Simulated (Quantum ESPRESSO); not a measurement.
# Tuning a hybrid functional on BN, part 2 of 3

Aim: the gap of BN for a series of mixing parameters, and the slope.

Quantum ESPRESSO 7.5; DFT PBE, scalar-relativistic, plane waves, PseudoDojo norm-conserving pseudopotentials, table sr-pbe-0.4.1-standard (the session's first sound run).

So far, gap on the ground-state mesh (eV): step 2 (ground state) 4.52.

### Step 3. Hybrid run, α = 0.01

A share α of the semilocal exchange (in the screened form, of its short-range part) is replaced by exact exchange; cell, mesh and files are the same in all hybrid runs, which are listed by α.

This step: DFT PBE0-type hybrid, scalar-relativistic, plane waves, PseudoDojo norm-conserving pseudopotentials, table sr-pbe-0.4.1-standard (Quantum ESPRESSO 7.5).

scf.in reads:

```
&control
   calculation = 'scf'
   prefix = 'x'
   outdir = './tmp'
   pseudo_dir = './pseudo'
   tprnfor = .false.
   tstress = .false.
/
&system
   ibrav = 0
   nat = 2
   ntyp = 2
   ecutwfc = 84.0
   input_dft = 'pbe0'
   occupations = 'fixed'
   nbnd = 6
   nqx1 = 6
   nqx2 = 6
   nqx3 = 6
   ecutfock = 126
   exx_fraction = 0.01
/
&electrons
   conv_thr = 1.0d-08
   mixing_beta = 0.7
   electron_maxstep = 100
/
ATOMIC_SPECIES
 B      10.8100  B.upf
 N      14.0070  N.upf
CELL_PARAMETERS angstrom
     0.000000000    1.813001000    1.813001000
     1.813001000    0.000000000    1.813001000
     1.813001000    1.813001000    0.000000000
ATOMIC_POSITIONS crystal
 B      0.000000000   0.000000000   0.000000000
 N      0.250000000   0.250000000   0.250000000
K_POINTS automatic
 6 6 6 0 0 0
```

Started as:

```sh
$ OMP_NUM_THREADS=1 mpirun -n 4 pw.x -nk 4 -in scf.in > scf.out
```

What it wrote:

```text
[banner, memory and clock lines left out]
Program PWSCF v.7.5

     IMPORTANT: XC functional enforced from input :
     Exchange-correlation= PBE0
                           (   6   4   8   4   0   0   0)
     EXX-fraction              =        0.25
     Any further DFT definition will be discarded
     Please, verify this is what you really want

     EXX fraction changed:   0.01
     Message from routine setup :
     BEWARE: nonlinear core correction is not consistent with hybrid XC
     Message from routine setup:
     using ibrav=0 with symmetry is DISCOURAGED, use correct ibrav instead

     EXX: q-point mesh:     6    6    6
     EXX: setup a grid of 216 q-points centered on each k-point
     (set verbosity='high' to see the list)

     G-vector sticks info

     bravais-lattice index     =            0
     lattice parameter (alat)  =       4.8452  a.u.
     unit-cell volume          =      80.4305 (a.u.)^3
     number of atoms/cell      =            2
     number of atomic types    =            2
     number of electrons       =         8.00
     number of Kohn-Sham states=            6
     kinetic-energy cutoff     =      84.0000  Ry
     charge density cutoff     =     336.0000  Ry
     cutoff for Fock operator  =     126.0000  Ry
     scf convergence threshold =      1.0E-08
     mixing beta               =       0.7000
     number of iterations used =            8  plain     mixing
     Exchange-correlation= PBE0
                           (   6   4   8   4   0   0   0)
     EXX-fraction              =        0.01

     celldm(1)=   4.845202  celldm(2)=   0.000000  celldm(3)=   0.000000
     celldm(4)=   0.000000  celldm(5)=   0.000000  celldm(6)=   0.000000

     crystal axes: (cart. coord. in units of alat)
               a(1) = (   0.000000   0.707107   0.707107 )
               a(2) = (   0.707107   0.000000   0.707107 )
               a(3) = (   0.707107   0.707107   0.000000 )

     reciprocal axes: (cart. coord. in units 2 pi/alat)
               b(1) = ( -0.707107  0.707107  0.707107 )
               b(2) = (  0.707107 -0.707107  0.707107 )
               b(3) = (  0.707107  0.707107 -0.707107 )

     PseudoPot. # 1 for B  read from file:
     ./pseudo/B.upf
     Pseudo is Norm-conserving + core correction, Zval =  3.0
     Using radial grid of 1534 points,  4 beta functions with:
                l(1) =   0
                l(2) =   0
                l(3) =   1
                l(4) =   1

     PseudoPot. # 2 for N  read from file:
     ./pseudo/N.upf
     Pseudo is Norm-conserving + core correction, Zval =  5.0
     Using radial grid of 1058 points,  4 beta functions with:
                l(1) =   0
                l(2) =   0
                l(3) =   1
                l(4) =   1

     atomic species   valence    mass     pseudopotential
     B                 3.00    10.81000     B ( 1.00)
     N                 5.00    14.00700     N ( 1.00)

     24 Sym. Ops. (no inversion) found

   Cartesian axes

     site n.     atom                  positions (alat units)
         1        B      tau(   1) = (   0.0000000   0.0000000   0.0000000  )
         2        N      tau(   2) = (   0.3535534   0.3535534   0.3535534  )

     number of k points=    16
                       cart. coord. in units 2pi/alat
        k(    1) = (   0.0000000   0.0000000   0.0000000), wk =   0.0092593
        k(    2) = (   0.1178511   0.1178511  -0.1178511), wk =   0.0740741
        k(    3) = (   0.2357023   0.2357023  -0.2357023), wk =   0.0740741
        k(    4) = (  -0.3535534  -0.3535534   0.3535534), wk =   0.0370370
        k(    5) = (   0.2357023   0.0000000  -0.0000000), wk =   0.0555556
        k(    6) = (   0.3535534   0.1178511  -0.1178511), wk =   0.2222222
        k(    7) = (  -0.2357023  -0.4714045   0.4714045), wk =   0.2222222
        k(    8) = (  -0.1178511  -0.3535534   0.3535534), wk =   0.2222222
        k(    9) = (   0.0000000  -0.2357023   0.2357023), wk =   0.1111111
        k(   10) = (   0.4714045   0.0000000  -0.0000000), wk =   0.0555556
        k(   11) = (  -0.1178511  -0.5892557   0.5892557), wk =   0.2222222
        k(   12) = (  -0.0000000  -0.4714045   0.4714045), wk =   0.1111111
        k(   13) = (  -0.7071068   0.0000000   0.0000000), wk =   0.0277778
        k(   14) = (  -0.2357023  -0.4714045   0.7071068), wk =   0.2222222
        k(   15) = (  -0.1178511  -0.3535534   0.5892557), wk =   0.2222222
        k(   16) = (  -0.7071068   0.2357023   0.0000000), wk =   0.1111111

     Dense  grid:     8363 G-vectors     FFT dimensions: (  30,  30,  30)

     EXX: ACE will be initialized later

     Initial potential from superposition of free atoms

     starting charge       7.9997, renormalised to       8.0000
     Starting wfcs are    8 randomized atomic wfcs

     per-process dynamical memory:     9.5 Mb

     Self-consistent Calculation

     iteration #  1     ecut=    84.00 Ry     beta= 0.70
     Davidson diagonalization with overlap
     ethr =  1.00E-02,  avg # of iterations =  3.1

     total energy              =     -26.74374630 Ry
     estimated scf accuracy    <       0.21080918 Ry

     iteration #  2     ecut=    84.00 Ry     beta= 0.70
     Davidson diagonalization with overlap
     ethr =  2.64E-03,  avg # of iterations =  2.1

     total energy              =     -26.79497226 Ry
     estimated scf accuracy    <       0.06313283 Ry

     iteration #  3     ecut=    84.00 Ry     beta= 0.70
     Davidson diagonalization with overlap
     ethr =  7.89E-04,  avg # of iterations =  1.2

     total energy              =     -26.80422010 Ry
     estimated scf accuracy    <       0.00135287 Ry

     iteration #  4     ecut=    84.00 Ry     beta= 0.70
     Davidson diagonalization with overlap
     ethr =  1.69E-05,  avg # of iterations =  4.9

     total energy              =     -26.80497206 Ry
     estimated scf accuracy    <       0.00137516 Ry

     iteration #  5     ecut=    84.00 Ry     beta= 0.70
     Davidson diagonalization with overlap
     ethr =  1.69E-05,  avg # of iterations =  2.0

     total energy              =     -26.80532358 Ry
     estimated scf accuracy    <       0.00002730 Ry

     iteration #  6     ecut=    84.00 Ry     beta= 0.70
     Davidson diagonalization with overlap
     ethr =  3.41E-07,  avg # of iterations =  3.1

     total energy              =     -26.80533092 Ry
     estimated scf accuracy    <       0.00000236 Ry

     iteration #  7     ecut=    84.00 Ry     beta= 0.70
     Davidson diagonalization with overlap
     ethr =  2.95E-08,  avg # of iterations =  2.1

     total energy              =     -26.80533150 Ry
[...]
-9.0952  11.0137  11.0137  11.0137  19.8439  19.8439

          k = 0.1179 0.1179-0.1179 (  1025 PWs)   bands (ev):

    -8.4304   8.0282  10.3990  10.3990  20.3273  20.7434

          k = 0.2357 0.2357-0.2357 (  1044 PWs)   bands (ev):

    -6.5822   3.2092   9.4640   9.4640  20.8709  21.6693

          k =-0.3536-0.3536 0.3536 (  1056 PWs)   bands (ev):

    -4.9156   0.4116   9.0863   9.0863  21.1019  21.7373

          k = 0.2357 0.0000-0.0000 (  1022 PWs)   bands (ev):

    -8.2104   8.9557   9.2831   9.2831  18.7817  22.2959

          k = 0.3536 0.1179-0.1179 (  1044 PWs)   bands (ev):

    -6.7495   4.9787   8.2681   8.5468  19.1237  23.2307

          k =-0.2357-0.4714 0.4714 (  1051 PWs)   bands (ev):

    -4.7380   1.3648   7.3226   8.1552  19.8979  23.2986

          k =-0.1179-0.3536 0.3536 (  1051 PWs)   bands (ev):

    -5.3464   2.3098   6.7837   8.9734  20.9315  22.7448

          k = 0.0000-0.2357 0.2357 (  1041 PWs)   bands (ev):

    -7.3626   6.0487   7.7235  10.1633  21.3161  21.5049

          k = 0.4714 0.0000-0.0000 (  1030 PWs)   bands (ev):

    -5.7674   4.9915   7.0167   7.0167  16.7547  21.3551

          k =-0.1179-0.5893 0.5893 (  1046 PWs)   bands (ev):

    -4.1064   2.9506   5.1376   6.7313  17.2890  22.1697

          k =-0.0000-0.4714 0.4714 (  1063 PWs)   bands (ev):

    -3.7972   2.6819   3.7044   7.5543  18.8964  25.5242

          k =-0.7071 0.0000 0.0000 (  1034 PWs)   bands (ev):

    -3.5608   2.1639   6.1496   6.1496  15.5343  20.2984

          k =-0.2357-0.4714 0.7071 (  1044 PWs)   bands (ev):

    -5.1082   3.6253   5.6232   7.5071  19.7979  22.9200

          k =-0.1179-0.3536 0.5893 (  1054 PWs)   bands (ev):

    -3.7877   2.1342   5.0038   6.5624  20.5228  22.7904

          k =-0.7071 0.2357 0.0000 (  1050 PWs)   bands (ev):

    -3.3374   2.8834   4.8764   4.9257  18.8077  23.0451

     highest occupied, lowest unoccupied level (ev):    11.0137   15.5343

!    total energy              =     -26.80533153 Ry
     estimated scf accuracy    <          6.8E-12 Ry

     convergence has been achieved in  10 iterations

     Using ACE for calculation of exact exchange

     EXX grid:     1917 G-vectors     FFT dimensions: (  18,  18,  18)
     ACE projected onto     6 (nbndproj) and applied to     6 (nbnd) bands

     EXX: now go back to refine exchange calculation

     per-process dynamical memory:   142.4 Mb

     Self-consistent Calculation

     iteration #  1     ecut=    84.00 Ry     beta= 0.70
     Davidson diagonalization with overlap
     ethr =  1.27E-10,  avg # of iterations =  7.2

     total energy              =     -26.79324419 Ry
     estimated scf accuracy    <       0.00000088 Ry

     iteration #  2     ecut=    84.00 Ry     beta= 0.70
     Davidson diagonalization with overlap
     ethr =  1.10E-08,  avg # of iterations =  1.1

     total energy              =     -26.79324422 Ry
     estimated scf accuracy    <       0.00000005 Ry

     iteration #  3     ecut=    84.00 Ry     beta= 0.70
     Davidson diagonalization with overlap
     ethr =  5.95E-10,  avg # of iterations =  2.0

     End of self-consistent calculation

          k = 0.0000 0.0000 0.0000 (  1037 PWs)   bands (ev):

[...]
k = 0.1179 0.1179-0.1179 (  1025 PWs)   bands (ev):

[...]
k = 0.2357 0.2357-0.2357 (  1044 PWs)   bands (ev):

[...]
k =-0.3536-0.3536 0.3536 (  1056 PWs)   bands (ev):

[...]
k = 0.2357 0.0000-0.0000 (  1022 PWs)   bands (ev):

[...]
k = 0.3536 0.1179-0.1179 (  1044 PWs)   bands (ev):

[...]
k =-0.2357-0.4714 0.4714 (  1051 PWs)   bands (ev):

[...]
k =-0.1179-0.3536 0.3536 (  1051 PWs)   bands (ev):

[...]
k = 0.0000-0.2357 0.2357 (  1041 PWs)   bands (ev):

[...]
k = 0.4714 0.0000-0.0000 (  1030 PWs)   bands (ev):

[...]
k =-0.1179-0.5893 0.5893 (  1046 PWs)   bands (ev):

[...]
k =-0.0000-0.4714 0.4714 (  1063 PWs)   bands (ev):

[...]
k =-0.7071 0.0000 0.0000 (  1034 PWs)   bands (ev):

[...]
k =-0.2357-0.4714 0.7071 (  1044 PWs)   bands (ev):

[...]
k =-0.1179-0.3536 0.5893 (  1054 PWs)   bands (ev):

[...]
k =-0.7071 0.2357 0.0000 (  1050 PWs)   bands (ev):

[...]
highest occupied, lowest unoccupied level (ev):    10.9675   15.5683

!    total energy              =     -26.79324423 Ry
     estimated scf accuracy    <          2.2E-09 Ry

     convergence has been achieved in   3 iterations

     Using ACE for calculation of exact exchange
     ACE projected onto     6 (nbndproj) and applied to     6 (nbnd) bands

     total energy              =     -26.79324424 Ry
     Harris-Foulkes estimate   =     -26.79324424 Ry
     est. exchange err (dexx)  =       0.00000002 Ry
     - averaged Fock potential =       0.13534401 Ry
     + Fock energy (ACE)       =      -0.06767445 Ry

     EXX: now go back to refine exchange calculation

     per-process dynamical memory:   142.4 Mb

     Self-consistent Calculation

     iteration #  1     ecut=    84.00 Ry     beta= 0.70
     Davidson diagonalization with overlap
     ethr =  5.95E-10,  avg # of iterations =  1.2

     Threshold (ethr) on eigenvalues was too large:
     Diagonalizing with lowered threshold

     Davidson diagonalization with overlap
     ethr =  3.00E-11,  avg # of iterations =  1.9

     End of self-consistent calculation

          k = 0.0000 0.0000 0.0000 (  1037 PWs)   bands (ev):

[...]
k = 0.1179 0.1179-0.1179 (  1025 PWs)   bands (ev):

[...]
k = 0.2357 0.2357-0.2357 (  1044 PWs)   bands (ev):

[...]
k =-0.3536-0.3536 0.3536 (  1056 PWs)   bands (ev):

[...]
k = 0.2357 0.0000-0.0000 (  1022 PWs)   bands (ev):

[...]
k = 0.3536 0.1179-0.1179 (  1044 PWs)   bands (ev):

[...]
k =-0.2357-0.4714 0.4714 (  1051 PWs)   bands (ev):

[...]
k =-0.1179-0.3536 0.3536 (  1051 PWs)   bands (ev):

[...]
k = 0.0000-0.2357 0.2357 (  1041 PWs)   bands (ev):

    -7.4842   5.9815   7.6645  10.1134  21.3749  21.5596

          k = 0.4714 0.0000-0.0000 (  1030 PWs)   bands (ev):

    -5.8838   4.9177   6.9555   6.9555  16.7932  21.4010

          k =-0.1179-0.5893 0.5893 (  1046 PWs)   bands (ev):

    -4.2180   2.8698   5.0689   6.6689  17.3280  22.2193

          k =-0.0000-0.4714 0.4714 (  1063 PWs)   bands (ev):

    -3.9083   2.6028   3.6281   7.4948  18.9392  25.5967

          k =-0.7071 0.0000 0.0000 (  1034 PWs)   bands (ev):

    -3.6707   2.0796   6.0852   6.0852  15.5683  20.3405

          k =-0.2357-0.4714 0.7071 (  1044 PWs)   bands (ev):

    -5.2228   3.5483   5.5554   7.4474  19.8463  22.9753

          k =-0.1179-0.3536 0.5893 (  1054 PWs)   bands (ev):

    -3.8988   2.0528   4.9325   6.4997  20.5714  22.8488

          k =-0.7071 0.2357 0.0000 (  1050 PWs)   bands (ev):

    -3.4470   2.8020   4.8060   4.8583  18.8516  23.0978

     highest occupied, lowest unoccupied level (ev):    10.9672   15.5683

!    total energy              =     -26.79324424 Ry
     estimated scf accuracy    <          3.1E-09 Ry

     convergence has been achieved in   1 iterations

     Using ACE for calculation of exact exchange
     ACE projected onto     6 (nbndproj) and applied to     6 (nbnd) bands

!!   total energy              =     -26.79324424 Ry
     Harris-Foulkes estimate   =     -26.79324425 Ry
     est. exchange err (dexx)  =          2.7E-11 Ry
     - averaged Fock potential =       0.13534943 Ry
     + Fock energy (ACE)       =      -0.06767498 Ry

     EXX self-consistency reached

     XML data file, charge density, pseudopotentials, collected wavefunctions
```

Wall time 19 s (4 MPI ranks of Arm Neoverse V1, shared host); peak memory 0.17 GiB.

Numbers from this step:

| Property | Result |
| --- | --- |
| free energy | -364.5407 eV |
| energy per atom | -182.2703 eV |
| gap on the mesh of this run | 4.601 eV |

At α = 0.01 the gap is 4.601 eV.

### Step 4. Hybrid run, α = 0.05

Against step 3, at the same geometry, the exact exchange changes.

Changes to scf.in since step 3:

```diff
@@ -20,3 +20,3 @@
    ecutfock = 126
-   exx_fraction = 0.01
+   exx_fraction = 0.05
 /
```

What it wrote:

```text
[banner, memory and clock lines left out]
Program PWSCF v.7.5

     IMPORTANT: XC functional enforced from input :
     Exchange-correlation= PBE0
                           (   6   4   8   4   0   0   0)
     EXX-fraction              =        0.25
     Any further DFT definition will be discarded
     Please, verify this is what you really want

     EXX fraction changed:   0.05
     Message from routine setup :
     BEWARE: nonlinear core correction is not consistent with hybrid XC
[...]
estimated scf accuracy    <          5.9E-09 Ry

     convergence has been achieved in   1 iterations

     Using ACE for calculation of exact exchange
     ACE projected onto     6 (nbndproj) and applied to     6 (nbnd) bands

!!   total energy              =     -26.74499278 Ry
     Harris-Foulkes estimate   =     -26.74499278 Ry
     est. exchange err (dexx)  =          1.4E-09 Ry
     - averaged Fock potential =       0.67694727 Ry
     + Fock energy (ACE)       =      -0.33847519 Ry

     EXX self-consistency reached

     XML data file, charge density, pseudopotentials, collected wavefunctions
```

It took 19 s on 4 MPI ranks; peak memory 0.17 GiB; 75 s of CPU time.

At α = 0.05 the gap is 4.923 eV, +322 meV from α = 0.01.

### Step 5. Hybrid run, α = 0.1

Against step 4, at the same geometry, the exact exchange changes.

Changes to scf.in since step 4:

```diff
@@ -20,3 +20,3 @@
    ecutfock = 126
-   exx_fraction = 0.05
+   exx_fraction = 0.1
 /
```

What it wrote:

```text
[banner, memory and clock lines left out]
Program PWSCF v.7.5

     IMPORTANT: XC functional enforced from input :
     Exchange-correlation= PBE0
                           (   6   4   8   4   0   0   0)
     EXX-fraction              =        0.25
     Any further DFT definition will be discarded
     Please, verify this is what you really want

     EXX fraction changed:   0.10
     Message from routine setup :
     BEWARE: nonlinear core correction is not consistent with hybrid XC
[...]
convergence has been achieved in   1 iterations

     Using ACE for calculation of exact exchange
     ACE projected onto     6 (nbndproj) and applied to     6 (nbnd) bands
     BEWARE: negative dexx:  -0.897E-09

!!   total energy              =     -26.68489557 Ry
     Harris-Foulkes estimate   =     -26.68489557 Ry
     est. exchange err (dexx)  =          9.0E-10 Ry
     - averaged Fock potential =       1.35440068 Ry
     + Fock energy (ACE)       =      -0.67720146 Ry

     EXX self-consistency reached

     XML data file, charge density, pseudopotentials, collected wavefunctions
```

Run time: 25 s. Hardware: 4 MPI ranks; peak memory 0.17 GiB; 98 s of CPU time.

At α = 0.1 the gap is 5.329 eV, +406 meV from α = 0.05.

### Step 6. Hybrid run, α = 0.15

The geometry of step 5 again, with the exact exchange changed.

Changes to scf.in since step 5:

```diff
@@ -20,3 +20,3 @@
    ecutfock = 126
-   exx_fraction = 0.1
+   exx_fraction = 0.15
 /
```

What it wrote:

```text
[banner, memory and clock lines left out]
Program PWSCF v.7.5

     IMPORTANT: XC functional enforced from input :
     Exchange-correlation= PBE0
                           (   6   4   8   4   0   0   0)
     EXX-fraction              =        0.25
     Any further DFT definition will be discarded
     Please, verify this is what you really want

     EXX fraction changed:   0.15
     Message from routine setup :
     BEWARE: nonlinear core correction is not consistent with hybrid XC
[...]
convergence has been achieved in   1 iterations

     Using ACE for calculation of exact exchange
     ACE projected onto     6 (nbndproj) and applied to     6 (nbnd) bands
     BEWARE: negative dexx:  -0.303E-08

!!   total energy              =     -26.62503557 Ry
     Harris-Foulkes estimate   =     -26.62503557 Ry
     est. exchange err (dexx)  =          3.0E-09 Ry
     - averaged Fock potential =       2.03233133 Ry
     + Fock energy (ACE)       =      -1.01617089 Ry

     EXX self-consistency reached

     XML data file, charge density, pseudopotentials, collected wavefunctions
```

Elapsed: 25 s, on 4 MPI ranks; peak memory 0.17 GiB; 98 s of CPU time.

At α = 0.15 the gap is 5.737 eV, +408 meV from α = 0.1.

### Step 7. Hybrid run, α = 0.2

The geometry of step 6 again, with the exact exchange changed.

Changes to scf.in since step 6:

```diff
@@ -20,3 +20,3 @@
    ecutfock = 126
-   exx_fraction = 0.15
+   exx_fraction = 0.2
 /
```

What it wrote:

```text
[banner, memory and clock lines left out]
Program PWSCF v.7.5

     IMPORTANT: XC functional enforced from input :
     Exchange-correlation= PBE0
                           (   6   4   8   4   0   0   0)
     EXX-fraction              =        0.25
     Any further DFT definition will be discarded
     Please, verify this is what you really want

     EXX fraction changed:   0.20
     Message from routine setup :
     BEWARE: nonlinear core correction is not consistent with hybrid XC
[...]
convergence has been achieved in   2 iterations

     Using ACE for calculation of exact exchange
     ACE projected onto     6 (nbndproj) and applied to     6 (nbnd) bands
     BEWARE: negative dexx:  -0.222E-08

!!   total energy              =     -26.56540855 Ry
     Harris-Foulkes estimate   =     -26.56540856 Ry
     est. exchange err (dexx)  =          2.2E-09 Ry
     - averaged Fock potential =       2.71070616 Ry
     + Fock energy (ACE)       =      -1.35536302 Ry

     EXX self-consistency reached

     XML data file, charge density, pseudopotentials, collected wavefunctions
```

Elapsed: 25 s, on 4 MPI ranks; peak memory 0.17 GiB; 98 s of CPU time.

At α = 0.2 the gap is 6.147 eV, +410 meV from α = 0.15.

(Continued in part 3 of 3.)

[Launcher and loader lines and one remark on files are left out of these logs.]

[Logs are printed without paths, hosts, clocks, repeated set-up lines and the standing remarks that a program may print on its own settings, such as how far it seeks lower states.]

[Hosts, paths, dates, database ids (printed as entryN), source tags and the programs' standing remarks are cut or masked in the printed files.]
